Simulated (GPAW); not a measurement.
## CsPbBr3: what the settings do to the optical spectrum

Aim: to see which settings the spectrum of CsPbBr3 depends on, and what each costs.

Calculated with GPAW 26.7.0; DFT, LDA, plane-wave PAW (GPAW data sets), scalar-relativistic, RPA, optical limit.

This is a report of a sequence of runs, with most program output left out.

### 1. The structure

The structure is cubic, space group Pm-3m (No. 221). The conventional cell has a = 5.870 Å, b = 5.870 Å, c = 5.870 Å, α = 90.00°, β = 90.00°, γ = 90.00°. Nearest to Pb lie 6 Br at 2.94 Å. Nearest to Cs lie 12 Br at 4.15 Å. Nearest to Br lie 2 Pb at 2.94 Å and 4 Cs at 4.15 Å. Farther neighbours and most contacts between anions are not listed.

Coordinates:

```
Pb Cs Br
1.0
     5.87000    0.00000    0.00000
     0.00000    5.87000    0.00000
     0.00000    0.00000    5.87000
Pb Cs Br
1 1 3
Direct
  0.50000 0.50000 0.50000
  0.00000 0.00000 0.00000
  0.50000 0.50000 0.00000
  0.50000 0.00000 0.50000
  0.00000 0.50000 0.50000
```

### 2. Dielectric function, RPA

Transitions between filled and empty bands, summed over the zone, give the optical response, so mesh, band count and broadening shape it.

The induced potential is part of this response.

Contents of df.py:

```python
from gpaw.response.df import DielectricFunction

df = DielectricFunction('full.gpw', frequencies={'type': 'nonlinear', 'domega0': 0.03, 'omega2': 8},
                        ecut=50,
                        eta=0.2,
                        nbands=86,
                        txt='df.txt')
for direction in ['x']:
    df.get_dielectric_function(xc='RPA', direction=direction, filename=f'df_{direction}.csv')
```

Run with:

```sh
> OMP_NUM_THREADS=1 python df.py
```

Run time: 31 s. Hardware: 1 thread of Intel Xeon 6975P-C (Granite Rapids), shared host; peak memory 0.92 GiB.

Numbers from this step:

```
electronic dielectric constant ε∞, mean over x, y and z (by symmetry where fewer were run) : 5.341
main peak of Im epsilon, first axis                                                        : 3.000 eV
```

The Im ε, E ∥ x has structure finer than the step of the table below, so its rows give means over 0.5 eV, whole bins alone (the curve runs from 0 to 22.6 eV). Peaks (eV: height): 2.47: 4.40, 3.02: 5.03, 3.64: 4.54, 7.15: 2.58, 9.96: 2.01.

Values under the direct gap are tails of Lorentzian lines. Table of Im ε, E ∥ x by photon energy; means over each step:

photon energy (eV), Im ε, E ∥ x and a bar:
```
      0.5       0.12 
      1.0       0.48 ###
      1.5       1.24 ########
      2.0       2.38 ################
      2.5       3.81 ##########################
      3.0       4.46 ##############################
      3.5       4.21 ############################
      4.0       3.65 ########################
      4.5       3.25 ######################
      5.0       3.00 ####################
      5.5       2.11 ##############
      6.0       2.27 ###############
      6.5       1.97 #############
      7.0       2.34 ###############
      7.5       2.23 ###############
      8.0       1.76 ###########
      8.5       1.49 #########
      9.0       1.40 #########
      9.5       1.58 ##########
     10.0       1.89 ############
     10.5       1.57 ##########
     11.0       1.32 ########
     11.5       1.25 ########
     12.0       1.14 #######
     12.5       1.09 #######
     13.0       1.07 #######
     13.5       1.18 #######
     14.0       1.16 #######
     14.5       1.20 #######
     15.0       1.15 #######
     15.5       0.94 ######
     16.0       0.86 #####
     16.5       0.85 #####
     17.0       0.78 #####
     17.5       0.69 ####
     18.0       0.62 ####
     18.5       0.54 ###
     19.0       0.53 ###
     19.5       0.57 ###
     20.0       0.57 ###
     20.5       0.53 ###
     21.0       0.59 ###
     21.5       0.61 ###
     22.0       0.56 ###
```

### 3. Another setting tried

In this try the input is made faulty on purpose, to show what that does.

df.py: that of step 2 with these lines changed.

```diff
@@ -4,3 +4,3 @@
                         ecut=50,
-                        eta=0.2,
+                        eta=0.005,
                         nbands=86,
```

Run with:

```sh
> OMP_NUM_THREADS=1 python df.py
```

It took 40 s on 1 thread; peak memory 0.92 GiB.

The run finished. A setting was moved off its sound value on purpose, so it serves as a test and not as the result.

The fault put into the input: a broadening far under the mesh's level spacing.

The base run's input doesn't have this fault.

ε∞ goes from 5.34 to 5.36, at 1.3 times the base run's time. The lines are 0.005 eV wide here and 0.2 eV there, which moves peaks by itself.

The Im ε has structure finer than the step of the table below, so its rows give means over 0.5 eV, whole bins alone (the curve runs from 0 to 22.6 eV). Peaks (eV: height): sound run 2.47: 4.40, 3.02: 5.03, 3.64: 4.54, 7.15: 2.58, 9.96: 2.01; this run 1.91: 19.1, 2.47: 21.1, 2.62: 6.21, 2.94: 19.1, 3.14: 11.2, 3.47: 14.0, 3.64: 11.9.

The runs together. Table of Im ε by photon energy; means over each step:

```tsv
photon energy (eV)	sound run	this run
0.5	0.118	0.00306
1.0	0.484	0.0278
1.5	1.24	0.990
2.0	2.38	2.41
2.5	3.81	4.64
3.0	4.46	5.48
3.5	4.21	4.55
4.0	3.65	3.34
4.5	3.25	3.21
5.0	3.00	3.60
5.5	2.11	1.62
6.0	2.27	2.55
6.5	1.97	1.70
7.0	2.34	2.65
7.5	2.23	2.35
8.0	1.76	1.72
8.5	1.49	1.37
9.0	1.40	1.27
9.5	1.58	1.46
10.0	1.89	2.24
10.5	1.57	1.57
11.0	1.32	1.23
11.5	1.25	1.26
12.0	1.14	1.09
12.5	1.09	1.07
13.0	1.07	0.967
13.5	1.18	1.25
14.0	1.16	1.16
14.5	1.20	1.26
15.0	1.15	1.26
15.5	0.942	0.902
16.0	0.859	0.847
16.5	0.846	0.844
17.0	0.779	0.800
17.5	0.694	0.670
18.0	0.625	0.637
18.5	0.544	0.499
19.0	0.529	0.490
19.5	0.568	0.564
20.0	0.571	0.600
20.5	0.529	0.485
21.0	0.590	0.610
21.5	0.611	0.643
22.0	0.563	0.583
```

### 4. Tetrahedron sum

Another way to do the sum over the zone.

df.py: that of step 3 with these lines changed.

```diff
@@ -4,4 +4,5 @@
                         ecut=50,
-                        eta=0.005,
+                        eta=0.2,
                         nbands=86,
+                        integrationmode='tetrahedron integration',
                         txt='df.txt')
```

Run with:

```sh
> OMP_NUM_THREADS=1 python df.py
```

It took 52 s on 1 thread; peak memory 0.93 GiB.

Read-outs, printed or worked out from the files:

* electronic dielectric constant ε∞, mean over x, y and z (by symmetry where fewer were run): 5.122
* main peak of Im epsilon, first axis: 3.731 eV

The tetrahedron sum gives smoother curves; where it departs from the point sum, at least one of the two isn't converged on this mesh.

The Im ε has structure finer than the step of the table below, so its rows give means over 0.5 eV, whole bins alone (the curve runs from 0 to 22.6 eV). Peaks (eV: height): base run 2.47: 4.40, 3.02: 5.03, 3.64: 4.54, 7.15: 2.58, 9.96: 2.01; tetrahedron sum 3.72: 5.12.

The runs together. Im ε against photon energy; means over each step:

```tsv
photon energy (eV)	base run	tetrahedron sum
0.5	0.118	0.0652
1.0	0.484	0.170
1.5	1.24	0.513
2.0	2.38	1.47
2.5	3.81	2.90
3.0	4.46	4.36
3.5	4.21	5.02
4.0	3.65	5.02
4.5	3.25	4.54
5.0	3.00	3.64
5.5	2.11	2.42
6.0	2.27	2.21
6.5	1.97	2.18
7.0	2.34	2.42
7.5	2.23	2.25
8.0	1.76	1.82
8.5	1.49	1.50
9.0	1.40	1.40
9.5	1.58	1.61
10.0	1.89	1.87
10.5	1.57	1.60
11.0	1.32	1.36
11.5	1.25	1.25
12.0	1.14	1.15
12.5	1.09	1.11
13.0	1.07	1.11
13.5	1.18	1.19
14.0	1.16	1.15
14.5	1.20	1.17
15.0	1.15	1.15
15.5	0.942	0.948
16.0	0.859	0.918
16.5	0.846	0.833
17.0	0.779	0.786
17.5	0.694	0.700
18.0	0.625	0.620
18.5	0.544	0.555
19.0	0.529	0.570
19.5	0.568	0.574
20.0	0.571	0.567
20.5	0.529	0.527
21.0	0.590	0.578
21.5	0.611	0.599
22.0	0.563	0.565
```

ε∞ goes from 5.34 to 5.12 and the main peak, at 3.00 eV before, now lies at 3.73 eV, at 1.6 times the base run's time.

### 5. ALDA kernel

The adiabatic LDA kernel adds short-range exchange and correlation to the response; in crystals it binds no excitons.

This step: DFT, LDA, plane-wave PAW (GPAW data sets), scalar-relativistic, linear-response TDDFT with the ALDA kernel, optical limit (GPAW 26.7.0).

Contents of df.py:

```python
from gpaw.response.df import DielectricFunction

df = DielectricFunction('full.gpw', frequencies={'type': 'nonlinear', 'domega0': 0.03, 'omega2': 8},
                        ecut=50,
                        eta=0.2,
                        nbands=86,
                        txt='df.txt')
for direction in ['x']:
    df.get_dielectric_function(xc='ALDA', direction=direction, filename=f'df_{direction}.csv')
```

Run with:

```sh
> OMP_NUM_THREADS=1 python df.py
```

Wall time 61 s (1 thread); peak memory 2.2 GiB.

Numbers from this step:

```
electronic dielectric constant ε∞, mean over x, y and z (by symmetry where fewer were run) : 5.604
main peak of Im epsilon, first axis                                                        : 2.993 eV
```

The Im ε has structure finer than the step of the table below, so its rows give means over 0.5 eV, whole bins alone (the curve runs from 0 to 22.6 eV). Peaks (eV: height): base run 2.47: 4.40, 3.02: 5.03, 3.64: 4.54, 7.15: 2.58, 9.96: 2.01; ALDA kernel 2.47: 4.69, 2.98: 5.33, 3.64: 4.81, 7.10: 2.93, 9.96: 2.22.

The runs together. Im ε against photon energy; means over each step:

```tsv
photon energy (eV)	base run	ALDA kernel
0.5	0.118	0.124
1.0	0.484	0.509
1.5	1.24	1.31
2.0	2.38	2.53
2.5	3.81	4.06
3.0	4.46	4.73
3.5	4.21	4.48
4.0	3.65	3.82
4.5	3.25	3.41
5.0	3.00	3.11
5.5	2.11	2.20
6.0	2.27	2.51
6.5	1.97	2.26
7.0	2.34	2.73
7.5	2.23	2.37
8.0	1.76	1.80
8.5	1.49	1.48
9.0	1.40	1.49
9.5	1.58	1.72
10.0	1.89	2.05
10.5	1.57	1.63
11.0	1.32	1.41
11.5	1.25	1.38
12.0	1.14	1.31
12.5	1.09	1.29
13.0	1.07	1.21
13.5	1.18	1.36
14.0	1.16	1.33
14.5	1.20	1.36
15.0	1.15	1.19
15.5	0.942	0.975
16.0	0.859	0.908
16.5	0.846	0.866
17.0	0.779	0.763
17.5	0.694	0.676
18.0	0.625	0.598
18.5	0.544	0.534
19.0	0.529	0.552
19.5	0.568	0.614
20.0	0.571	0.597
20.5	0.529	0.569
21.0	0.590	0.636
21.5	0.611	0.626
22.0	0.563	0.553
```

ε∞ goes from 5.34 to 5.60 and the main peak goes from 3.00 to 2.99 eV, at 2.0 times the base run's time.

### 6. Cost and result

Missteps, static runs and runs along another axis are left out of this table.

Times are for 1 thread of Intel Xeon 6975P-C (Granite Rapids), shared host. Results by setting:

```tsv
no.	run	electronic dielectric constant ε∞, mean over x, y and z (by symmetry where fewer were run)	main peak of Im epsilon, first axis (eV)	time	memory (GiB)
1	dielectric function, RPA	5.341	3.000	31 s	0.92
2	tetrahedron sum	5.122	3.731	52 s	0.93
3	ALDA kernel	5.604	2.993	61 s	2.2
```

### 7. Summary of results

| Property | Result |
| --- | --- |
| electronic dielectric constant ε∞, mean over x, y and z (by symmetry where fewer were run) (RPA) | 5.34 |
| main peak of Im epsilon, first axis | 3.00 eV |

In words: ε∞, missteps apart, moves most in “ALDA kernel” (+5 %) and “tetrahedron sum” (-4 %). Local fields change the static value along x from 6.00 to 5.34 (-11 %). Across the runs of step 6 the electronic dielectric constant ε∞, mean over x, y and z (by symmetry where fewer were run) runs from 5.12 (tetrahedron sum) to 5.60 (ALDA kernel), while the wall time spans a factor of 2.0. In the base spectrum excitons and phonon-assisted transitions are missing; LDA gaps are as a rule too small, which pulls the onset down and ε∞ up, while the missing spin-orbit coupling works the other way with such heavy atoms. Spin-orbit coupling is left out although heavy atoms are present. The sum runs over mesh points, so small or evenly spaced maxima can still be ripples of the mesh. The curves end at 23 eV, about where the summed bands run out.

[Machine, clock and banner lines and Python warnings are left out of the logs.]

[Logs are printed without paths, hosts, clocks, repeated set-up lines and the standing remarks that a program may print on its own settings, such as how far it seeks lower states.]

[Hosts, paths, dates, database ids (printed as entryN), source tags and the programs' standing remarks are cut or masked in the printed files.]
